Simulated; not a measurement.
**SrSeO4 (P2_1/c): relaxation for a chemical potential**

Aim: the relaxed structure and energy per atom of SrSeO4 (P2_1/c), a reference for formation energies.

Method: plane-wave PAW DFT, r2SCAN; relaxation of a reference phase for chemical potentials; PAW set soft_1.

## (1) The structure

It takes space group P2_1/c (No. 14, monoclinic). Conventional cell: a = 6.879 Å, b = 7.361 Å, c = 8.677 Å, α = 90.00°, β = 127.12°, γ = 90.00°. Nearest to Sr lie 10 O at 2.57 to 3.30 Å. Nearest to Se lie 4 O at 1.64 to 1.66 Å. O has 1 Se at 1.64 Å and 2 Sr at 2.57 to 2.67 Å nearest. Nearest to O lie 2 Se at 1.65 to 3.20 Å and 3 Sr at 2.58 to 3.30 Å. O has 1 Se at 1.65 Å and 2 Sr at 2.58 to 2.66 Å nearest. O has 1 Se at 1.66 Å and 3 Sr at 2.64 to 2.99 Å nearest. Farther neighbours and most contacts between anions are not listed.

## (2) Reference phase

Lattice and positions are set free, within the symmetry that the program keeps.

Contents of r2scan/input.yaml:

```yaml
crystal:
  lattice:
    - [6.8787796, 0.0, 0.0]
    - [0.0, 7.3606757, 0.0]
    - [-5.2366326, 0.0, 6.9191291]
  atoms:
    - { symbol: Sr, position: [0.17771877, 0.65613278, 0.27848] }
    - { symbol: Sr, position: [0.82228123, 0.15613278, 0.22152] }
    - { symbol: Sr, position: [0.82228123, 0.34386722, 0.72152] }
    - { symbol: Sr, position: [0.17771877, 0.84386722, 0.77848] }
    - { symbol: Se, position: [0.69162351, 0.66470906, 0.30622333] }
    - { symbol: Se, position: [0.30837649, 0.16470906, 0.19377667] }
    - { symbol: Se, position: [0.30837649, 0.33529094, 0.69377667] }
    - { symbol: Se, position: [0.69162351, 0.83529094, 0.80622333] }
    - { symbol: O, position: [0.40978544, 0.71553231, 0.12315025] }
    - { symbol: O, position: [0.59021456, 0.21553231, 0.37684975] }
    - { symbol: O, position: [0.59021456, 0.28446769, 0.87684975] }
    - { symbol: O, position: [0.40978544, 0.78446769, 0.62315025] }
    - { symbol: O, position: [0.67165714, 0.61099048, 0.48134777] }
    - { symbol: O, position: [0.32834286, 0.11099048, 0.01865223] }
    - { symbol: O, position: [0.32834286, 0.38900952, 0.51865223] }
    - { symbol: O, position: [0.67165714, 0.88900952, 0.98134777] }
    - { symbol: O, position: [0.80850692, 0.99650042, 0.75253377] }
    - { symbol: O, position: [0.19149308, 0.49650042, 0.74746623] }
    - { symbol: O, position: [0.19149308, 0.00349958, 0.24746623] }
    - { symbol: O, position: [0.80850692, 0.50349958, 0.25253377] }
    - { symbol: O, position: [0.88578659, 0.66258738, 0.88531195] }
    - { symbol: O, position: [0.11421341, 0.16258738, 0.61468805] }
    - { symbol: O, position: [0.11421341, 0.33741262, 0.11468805] }
    - { symbol: O, position: [0.88578659, 0.83741262, 0.38531195] }
basis:
  ecutwfc: 500
  xc_grid: 2
hamiltonian:
  xc: r2scan
  pseudopotentials: { kind: paw, paw: { folder: soft_1 } }
kpoints:
  mp_grid: { grid: [5, 4, 4] }
scf:
  occupations: { method: fermi_dirac, width: 0.01 }
  max_iter: 150
output:
  forces: true
  stress: true
relax:
  f_tol: 0.01
  max_steps: 60
  cell: {}
checkpoint:
  write: "../r2scan.run"
  compress: false
  write_wavefunctions: false
  write_every: 100000
```

On the command line:

```sh
$ dft run input.yaml --threads 4 --pin off --max-ram 6594MiB --backend cpu --events-out ev --progress --plain --runs-dir out
```

Numbers of over 12 decimals in the logs are rounded to 6 here.

Log:

```text
[... repeated set-up lines and file paths are left out, and long positions are rounded to six places ...]
Engine: dft, aarch64-unknown-linux-gnu
Pseudopotentials: kind: paw
Pseudopotential: Sr, paw, valence charge 10, recommended cutoff 500 eV (meta_gga), soft_1/Sr.paw
Pseudopotential: Se, paw, valence charge 16, recommended cutoff 500 eV (meta_gga), soft_1/Se.paw
Pseudopotential: O, paw, valence charge 6, recommended cutoff 500 eV (meta_gga), soft_1/O.paw
Functional definition: r2SCAN
  parameter k0 = 0.174
  parameter k1 = 0.065
  parameter a1 = 4.9479
  exchange = r2scan_x(k0 = k0, k1 = k1, a1 = a1)
  correlation = r2scan_c
Crystal: 24 atoms, lattice volume = 350.333 Å³
Basis set: ecut = 500 eV, 8907 PW (Γ), exchange–correlation on 108×108×128 points (8 copies of the dense FFT grid, shifted against one another)
Bands: 124, of which v1, the nominal top of the filled ones, is band 100 counted from 1 (99 counted from 0)
Symmetry: 4 space group operations
Space group: P21/c (ITA 14), of the structure as read, at distance tolerance 7.0e-5 Å
k-points: 33 of 80
Non-local potential: Sr, projectors of the file, l = 0: 3, l = 1: 2, l = 2: 2
Non-local potential: Se, projectors of the file, l = 0: 2, l = 1: 2, l = 2: 3, l = 3: 1
Non-local potential: O, projectors of the file, l = 0: 2, l = 1: 2, l = 2: 1
PAW form: soft (Blöchl's): semilocal exchange-correlation on the pseudo side does not see the compensation charge
PAW frozen core: Sr, regenerated for the run's functional (the file was generated under x = pbe(κ = 0.804, μ = 0.219515), c = pbe(β = 0.066725))
PAW frozen core: Se, regenerated for the run's functional (the file was generated under x = pbe(κ = 0.804, μ = 0.219515), c = pbe(β = 0.066725))
PAW frozen core: O, regenerated for the run's functional (the file was generated under x = pbe(κ = 0.804, μ = 0.219515), c = pbe(β = 0.066725))
PAW one-centre angular grid: Sr, 302 points (default); XC on 160 Gauss nodes
PAW one-centre angular grid: Se, 590 points (default); XC on 160 Gauss nodes
PAW one-centre angular grid: O, 302 points (default); XC on 160 Gauss nodes
Initial density: superposition of atomic densities (chi_scale 0.1, normalization cell, long waves kept (reshape's long-wave potential 0.04 eV rms))
Initial wavefunctions: pseudopotential atomic-orbital guess
Functional: x = r2scan, c = r2scan; τ floored in thin density (d = 2e-4 eV/Å³)
SCF iter   1: F=—  HF=-45248.498552 eV  |F-HF|=—  |Δ(HF+E_count)|=         —  Δρ=9.11e-2  dr2=4.92e1  dr2_τ=2.53e0  ethr=3.10e-3  ⟨swp⟩=9.1  Hψ=21936  notcnv=0  defer=162
preconditioner: auto → Resta (q_TF=auto, 2.485 Å⁻¹)  ε∞=3.3  [insulator: Δε(μ)=4.932 eV  Ē_g=15.964 eV  σ=0.010 eV  W_gap=1.00  n_scr=86 (ndim 8)  ℏωp=24.5 eV  f_vac=0.019  D(μ)=0.00/eV (n_scr^D=0)  ε∞_Penn≈3.3]
SCF iter   2: F=—  HF=-45236.031309 eV  |F-HF|=—  |Δ(HF+E_count)|=    1.25e1  Δρ=4.24e-2  dr2=8.79e0  dr2_τ=4.05e-1  ethr=3.10e-3  ⟨swp⟩=3.0  Hψ=7463  notcnv=0  defer=660
SCF iter   3: F=—  HF=-45233.693240 eV  |F-HF|=—  |Δ(HF+E_count)|=    2.34e0  Δρ=1.57e-2  dr2=1.15e0  dr2_τ=9.88e-2  ethr=3.10e-3  ⟨swp⟩=4.0  Hψ=7119  notcnv=0  defer=396
automatic band count: iteration 3 solves 116 bands in place of 124: the levels show a gap, and the empty bands left out lie too high to hold charge; the band table lists the bands solved (type scf.n_extra_bands for more)
SCF iter   4: F=—  HF=-45233.493402 eV  |F-HF|=—  |Δ(HF+E_count)|=   2.00e-1  Δρ=5.68e-3  dr2=1.26e-1  dr2_τ=5.53e-3  ethr=5.73e-4  ⟨swp⟩=3.0  Hψ=6072  notcnv=0  defer=396
SCF iter   5: F=—  HF=-45233.501237 eV  |F-HF|=—  |Δ(HF+E_count)|=   7.83e-3  Δρ=1.30e-3  dr2=9.42e-3  dr2_τ=5.67e-4  ethr=6.30e-5  ⟨swp⟩=3.5  Hψ=7872  notcnv=0  defer=396
SCF iter   6: F=—  HF=-45233.499460 eV  |F-HF|=—  |Δ(HF+E_count)|=   1.78e-3  Δρ=6.63e-4  dr2=1.46e-3  dr2_τ=1.47e-4  ethr=4.71e-6  ⟨swp⟩=3.0  Hψ=6996  notcnv=0  defer=396
SCF iter   7: F=—  HF=-45233.499681 eV  |F-HF|=—  |Δ(HF+E_count)|=   2.22e-4  Δρ=3.62e-4  dr2=4.03e-4  dr2_τ=4.26e-5  ethr=7.31e-7  ⟨swp⟩=3.0  Hψ=6171  notcnv=0  defer=396
SCF iter   8: F=—  HF=-45233.499629 eV  |F-HF|=—  |Δ(HF+E_count)|=   5.22e-5  Δρ=1.18e-4  dr2=4.76e-5  dr2_τ=3.45e-6  ethr=2.01e-7  ⟨swp⟩=3.0  Hψ=7802  notcnv=0  defer=396
SCF iter   9: F=—  HF=-45233.499720 eV  |F-HF|=—  |Δ(HF+E_count)|=   9.06e-5  Δρ=3.06e-5  dr2=5.34e-6  dr2_τ=3.45e-7  ethr=2.38e-8  ⟨swp⟩=2.0  Hψ=5670  notcnv=0  defer=396
SCF iter  10: F=—  HF=-45233.499720 eV  |F-HF|=—  |Δ(HF+E_count)|=   1.29e-7  Δρ=7.58e-6  dr2=2.57e-7  dr2_τ=1.44e-8  ethr=2.67e-9  ⟨swp⟩=2.0  Hψ=4998  notcnv=0  defer=396
SCF iter  11: F=—  HF=-45233.499720 eV  |F-HF|=—  |Δ(HF+E_count)|=   6.37e-8  Δρ=7.19e-6  dr2=1.45e-7  dr2_τ=1.48e-8  ethr=5.00e-11  ⟨swp⟩=6.0  Hψ=15024  notcnv=0
SCF iter  12: F=-45233.499720 eV  HF=-45233.499720 eV  |F-HF|=2.62e-10  |Δ(HF+E_count)|=   3.18e-8  Δρ=1.09e-6  dr2=3.50e-9  dr2_τ=3.81e-10  ethr=5.00e-11  ⟨swp⟩=6.0  Hψ=13834  notcnv=0
SCF 1 converged in 12 iterations: F = -45233.499720 eV  dr2 = 3.50e-9
  greatest PAW one-centre occupation: 1.000 electrons in one spin orbital (limit 2), on the Se atom at site 6 (counted from 0), in its partial waves of l = 2
relax step   1: F+E_penalty+E_count = -45233.49971953 eV  Δ(F+E_penalty+E_count) = +0.000e0 eV  max|allowed force component| = 2.518e-1 eV/Å  Δτ_max = 0.0000 Å  P = -1.261 GPa  Ω = 350.333 Å³  (12 SCF iters, dr2 threshold 1.00e-7 eV, accepted)
[... the SCF cycles and remarks between the steps are left out from here to the last step ...]
relax step   2: F+E_penalty+E_count = -45233.51516043 eV  Δ(F+E_penalty+E_count) = -1.544e-2 eV  max|allowed force component| = 1.259e-1 eV/Å  Δτ_max = 0.0306 Å  P = -0.687 GPa  Ω = 350.497 Å³  energy of the carried Pulay correction = -8.981e-5 eV  (6 SCF iters, dr2 threshold 2.40e-6 eV, accepted)
relax step   3: F+E_penalty+E_count = -45233.52270717 eV  Δ(F+E_penalty+E_count) = -7.547e-3 eV  max|allowed force component| = 2.321e-2 eV/Å  Δτ_max = 0.0157 Å  P = +0.020 GPa  Ω = 349.260 Å³  energy of the carried Pulay correction = +5.865e-4 eV  (6 SCF iters, dr2 threshold 1.63e-6 eV, accepted)
relax step   4: F+E_penalty+E_count = -45233.52272988 eV  Δ(F+E_penalty+E_count) = -2.271e-5 eV  max|allowed force component| = 2.423e-2 eV/Å  Δτ_max = 0.0063 Å  P = -0.040 GPa  Ω = 349.709 Å³  energy of the carried Pulay correction = +3.408e-4 eV  (7 SCF iters, dr2 threshold 3.37e-8 eV, accepted)
relax step   5: F+E_penalty+E_count = -45233.52306437 eV  Δ(F+E_penalty+E_count) = -3.345e-4 eV  max|allowed force component| = 3.743e-3 eV/Å  Δτ_max = 0.0024 Å  P = -0.005 GPa  Ω = 349.485 Å³  energy of the carried Pulay correction = +4.632e-4 eV  (6 SCF iters, dr2 threshold 3.67e-8 eV, accepted)
Initial wavefunctions: pseudopotential atomic-orbital guess (no wavefunctions were taken with the density)
iter 1 solved again at ethr=6.28e-7 eV; its pass at ethr=3.10e-3 eV (dr2=1.26e-3 eV) is discarded
SCF iter   1: F=—  HF=-45233.522554 eV  |F-HF|=—  |Δ(HF+E_count)|=         —  Δρ=9.05e-6  dr2=4.67e-8  dr2_τ=9.87e-8  ethr=6.28e-7  ⟨swp⟩=5.8  Hψ=35356  notcnv=0
eigensolver tolerance schedule: the retry pair's looser diagonalisation over-reported the residual by 26913.54 of it (diagonalisation noise at an unbounded share of the residual, at the tolerance the schedule requests for it); [...]
SCF iter   2: F=—  HF=-45233.522636 eV  |F-HF|=—  |Δ(HF+E_count)|=   8.24e-5  Δρ=4.73e-6  dr2=1.93e-8  dr2_τ=1.04e-8  ethr=2.33e-11  ⟨swp⟩=4.8  Hψ=12536  notcnv=0
SCF iter   3: F=—  HF=-45233.522636 eV  |F-HF|=—  |Δ(HF+E_count)|=   7.89e-9  Δρ=2.60e-6  dr2=3.47e-9  dr2_τ=2.95e-9  ethr=9.63e-12  ⟨swp⟩=2.0  Hψ=7303  notcnv=0
SCF iter   4: F=—  HF=-45233.522636 eV  |F-HF|=—  |Δ(HF+E_count)|=   7.52e-9  Δρ=4.26e-7  dr2=6.09e-10  dr2_τ=9.40e-11  ethr=1.74e-12  ⟨swp⟩=2.0  Hψ=7391  notcnv=0
SCF iter   5: F=-45233.522636 eV  HF=-45233.522636 eV  |F-HF|=7.28e-11  |Δ(HF+E_count)|=  1.75e-10  Δρ=2.00e-7  dr2=1.19e-10  dr2_τ=1.19e-11  ethr=1.00e-12  ⟨swp⟩=5.0  Hψ=15149  notcnv=0
SCF 6 converged in 5 iterations: F = -45233.522636 eV  dr2 = 1.19e-10
relax step   6: F+E_penalty+E_count = -45233.52263613 eV  Δ(F+E_penalty+E_count) = +4.282e-4 eV  max|allowed force component| = 3.719e-3 eV/Å  Δτ_max = 0.0000 Å  P = -0.004 GPa  Ω = 349.485 Å³  stress off target by 1.42e-2 GPa  SCF on the basis re-selected at this cell (its energy is not comparable with the rows above)  (5 SCF iters)
basis re-selected at this cell: Δ(F+E_penalty+E_count) = +4.282e-4 eV, ΔP = +0.001 GPa vs the last step (what re-selecting the basis moved, of the pressure what is left beyond the Pulay correction that the steps carried, after the strain that the cell walked [...]
SCF converged after 5 iterations
Free energy (F): -45233.522636 eV
Harris-Foulkes:  -45233.522636 eV  (|F-HF|=7.28e-11)
Internal energy: -45233.522636 eV  (E = F + TS)
E sigma→0 (E₀):  -45233.522636 eV
Fermi energy:    7.045575 eV
--- Per-component energies (eV) ---
  E_band       = -2554.606478
  E_kinetic    = 4101.629820
  E_local      = -21934.481863  (includes V_loc(G=0)·N_el)
  E_nonlocal   = 354.896983
  E_hartree    = 9585.221098
  E_xc         = -2123.449721
  E_vxc        = -2722.785767  (∫ρ·V_xc dr)
  E_paw        = -22052.801622  (= ΣΔE_a)
  E_vpaw       = -1692.666275  (= ΣTr[D̂ρ^β])
  E_aug_tail   = 0.004147  (compensation charges beyond the density's cutoff)
  E_vtau       = 168.354381  (kinetic-family band-sum trace: ∫τ·v_τ [+ j·A + Jᵃ·Aᵃ] dr)
  E_ewald      = -13156.387235
  E_core_change = -8.154243  (= ΣΔE_core)
  E_smearing   = -0.000000  (= −TS)
  E_closure    = 0.000000  (closes the sum)
  Σ components = -45233.522636   (vs F -45233.522636, Δ=0.00e0)
--- Forces (eV/Å), atoms counted from 1 ---
  atom   1  Sr    -0.00061595    -0.00048713     0.00089423
  atom   2  Sr     0.00061595    -0.00048713    -0.00089423
  atom   3  Sr     0.00061595     0.00048713    -0.00089423
  atom   4  Sr    -0.00061595     0.00048713     0.00089423
  atom   5  Se    -0.00013100    -0.00043184     0.00371907
  atom   6  Se     0.00013100    -0.00043184    -0.00371907
  atom   7  Se     0.00013100     0.00043184    -0.00371907
  atom   8  Se    -0.00013100     0.00043184     0.00371907
  atom   9  O     -0.00077939     0.00050975    -0.00334865
  atom  10  O      0.00077939     0.00050975     0.00334865
  atom  11  O      0.00077939    -0.00050975     0.00334865
  atom  12  O     -0.00077939    -0.00050975    -0.00334865
  atom  13  O      0.00144633     0.00089730    -0.00101075
  atom  14  O     -0.00144633     0.00089730     0.00101075
  atom  15  O     -0.00144633    -0.00089730     0.00101075
  atom  16  O      0.00144633    -0.00089730    -0.00101075
  atom  17  O      0.00166046     0.00091523    -0.00048411
  atom  18  O     -0.00166046     0.00091523     0.00048411
  atom  19  O     -0.00166046    -0.00091523     0.00048411
  atom  20  O      0.00166046    -0.00091523    -0.00048411
  atom  21  O     -0.00152352     0.00048578    -0.00043763
  atom  22  O      0.00152352     0.00048578     0.00043763
  atom  23  O      0.00152352    -0.00048578     0.00043763
  atom  24  O     -0.00152352    -0.00048578    -0.00043763
  max |Σ_I F_I| component: 4.34e-19 eV/Å
--- Stress (GPa, compression-positive) ---
        0.003851       0.000000       0.003396
        0.000000      -0.014222       0.000000
        0.003396       0.000000      -0.001890
  P = ⅓ Tr σ = -0.0041 GPa (-0.041 kbar)
--- Relaxed structure (5 steps of the walk, 5 accepted, 1 SCFs on fresh bases) ---
  F+E_penalty+E_count = -45233.52263613 eV   max|allowed force component| = 3.719e-3 eV/Å   (the final SCF, on the basis selected at the relaxed cell)
  cell:  # Å, volume = 349.4852 Å³
    - [6.868026, 1.7050236094413965e-18, 0.00774662]
    - [1.824469830366651e-18, 7.355749, 1.735519631366265e-19]
    - [-5.220654, -1.1348482249956635e-18, 6.911942]
  atoms:
    - { symbol: Sr, position: [0.178881, 0.656873, 0.279656] }
    - { symbol: Sr, position: [0.821119, 0.156873, 0.220344] }
    - { symbol: Sr, position: [0.821119, 0.343127, 0.720344] }
    - { symbol: Sr, position: [0.178881, 0.843127, 0.779656] }
    - { symbol: Se, position: [0.691648, 0.665017, 0.306626] }
    - { symbol: Se, position: [0.308352, 0.165017, 0.193374] }
    - { symbol: Se, position: [0.308352, 0.334983, 0.693374] }
    - { symbol: Se, position: [0.691648, 0.834983, 0.806626] }
    - { symbol: O, position: [0.411245, 0.715416, 0.124342] }
    - { symbol: O, position: [0.588755, 0.215416, 0.375658] }
    - { symbol: O, position: [0.588755, 0.284584, 0.875658] }
    - { symbol: O, position: [0.411245, 0.784584, 0.624342] }
    - { symbol: O, position: [0.671443, 0.609788, 0.480625] }
    - { symbol: O, position: [0.328557, 0.109788, 0.019375] }
    - { symbol: O, position: [0.328557, 0.390212, 0.519375] }
    - { symbol: O, position: [0.671443, 0.890212, 0.980625] }
    - { symbol: O, position: [0.808492, 0.995176, 0.752985] }
    - { symbol: O, position: [0.191508, 0.495176, 0.747015] }
    - { symbol: O, position: [0.191508, 0.004824, 0.247015] }
    - { symbol: O, position: [0.808492, 0.504824, 0.252985] }
    - { symbol: O, position: [0.883716, 0.662246, 0.885300] }
    - { symbol: O, position: [0.116284, 0.162246, 0.614700] }
    - { symbol: O, position: [0.116284, 0.337754, 0.114700] }
    - { symbol: O, position: [0.883716, 0.837754, 0.385300] }
```

Run time: 4.7 min. Hardware: 4 threads of Arm Neoverse V1, shared host; peak memory 2.5 GiB.

Relaxation path:

| step | energy less that of the first step (eV) | largest force component (eV/Å) | pressure (GPa) | volume (Å³) |
| --- | --- | --- | --- | --- |
| 1 | 0.0000 | 0.2518 | -1.26 | 350.33 |
| 2 | -0.0154 | 0.1259 | -0.69 | 350.50 |
| 3 | -0.0230 | 0.0232 | 0.02 | 349.26 |
| 4 | -0.0230 | 0.0242 | -0.04 | 349.71 |
| 5 | -0.0233 | 0.0037 | -0.01 | 349.49 |
| 6* | -0.0229 | 0.0037 | 0.00 | 349.49 |

Relaxation steps marked * repeat the geometry before them on a plane-wave basis chosen anew for their cell, so energy and pressure can jump there.

Forces are held to the 4 operations that the run works with; a distortion that breaks them can't arise in this run.

| cell as run | before | after | change |
| --- | --- | --- | --- |
| a (Å) | 6.879 | 6.868 | -0.2 % |
| b (Å) | 7.361 | 7.356 | -0.1 % |
| c (Å) | 8.677 | 8.662 | -0.2 % |
| β (°) | 127.12 | 127.00 | -0.1 % |
| volume (Å³/atom) | 14.60 | 14.56 | -0.2 % |

The atoms that moved most (Å, as changes of fractional coordinates times the final cell):

| atom | dx | dy | dz | length |
| --- | --- | --- | --- | --- |
| O24 | -0.014 | 0.003 | 0.000 | 0.014 |
| O23 | 0.014 | 0.003 | 0.000 | 0.014 |
| O21 | -0.014 | -0.003 | 0.000 | 0.014 |
| O22 | 0.014 | -0.003 | 0.000 | 0.014 |
| O18 | 0.002 | -0.010 | -0.003 | 0.011 |
| O19 | 0.002 | 0.010 | -0.003 | 0.011 |
| O17 | -0.002 | -0.010 | 0.003 | 0.011 |
| O20 | -0.002 | 0.010 | 0.003 | 0.011 |

The relaxed structure:

```xyz
24
Lattice="6.8680 0.0000 0.0077 0.0000 7.3557 0.0000 -5.2207 0.0000 6.9119" Properties=species:S:1:pos:R:3 pbc="T T T"
Sr   -0.2314    4.8318    1.9344
Sr    4.4891    1.1539    1.5294
Sr    1.8788    2.5240    4.9853
Sr   -2.8418    6.2018    5.3903
Se    3.1495    4.8917    2.1247
Se    1.1082    1.2138    1.3390
Se   -1.5021    2.4640    4.7949
Se    0.5391    6.1419    5.5807
O     2.1753    5.2624    0.8626
O     2.0824    1.5845    2.6011
O    -0.5279    2.0933    6.0571
O    -0.4350    5.7712    4.3186
O     2.1023    4.4854    3.3273
O     2.1554    0.8076    0.1365
O    -0.4549    2.8703    3.5924
O    -0.5080    6.5482    6.7832
O     1.6217    7.3203    5.2108
O    -2.5846    3.6424    5.1648
O     0.0257    0.0355    1.7088
O     4.2320    3.7134    1.7549
O     1.4475    4.8713    6.1260
O    -2.4105    1.1934    4.2497
O     0.1998    2.4844    0.7937
O     4.0579    6.1623    2.6700
```

This step gave:

* energy per atom on the program's zero: -1884.7301 eV

The relaxation ends with a largest force component of 0.0037 eV/Å and a pressure of 0.00 GPa.

## (3) Outcome

```json
{
  "formation energy from Sr (fcc), Se (trigonal (grey) selenium) and O (O2 molecule)": "-1.858 eV/atom",
  "volume per atom, start and end": "14.60 and 14.56 Å³",
  "cell vectors at the end, lengths": "6.868, 7.356, 8.662 Å"
}
```

What this shows: The cell shrank by 0.2 % in volume. First to last step the energy falls by 0.023 eV, across changes of basis; the largest move, 0.014 Å, is that of O24 and 3 other atoms alike. The energy per atom is on the program's own zero and has a meaning only in differences between runs alike.

[Logs are printed without paths, hosts, clocks, repeated set-up lines and the standing remarks that a program may print on its own settings, such as how far it seeks lower states.]

[Elemental Th, Pa, Ac and Ra were run at their measured lattice, without relaxation.]

[Hosts, paths, dates, database ids (printed as entryN), source tags and the programs' standing remarks are cut or masked in the printed files.]
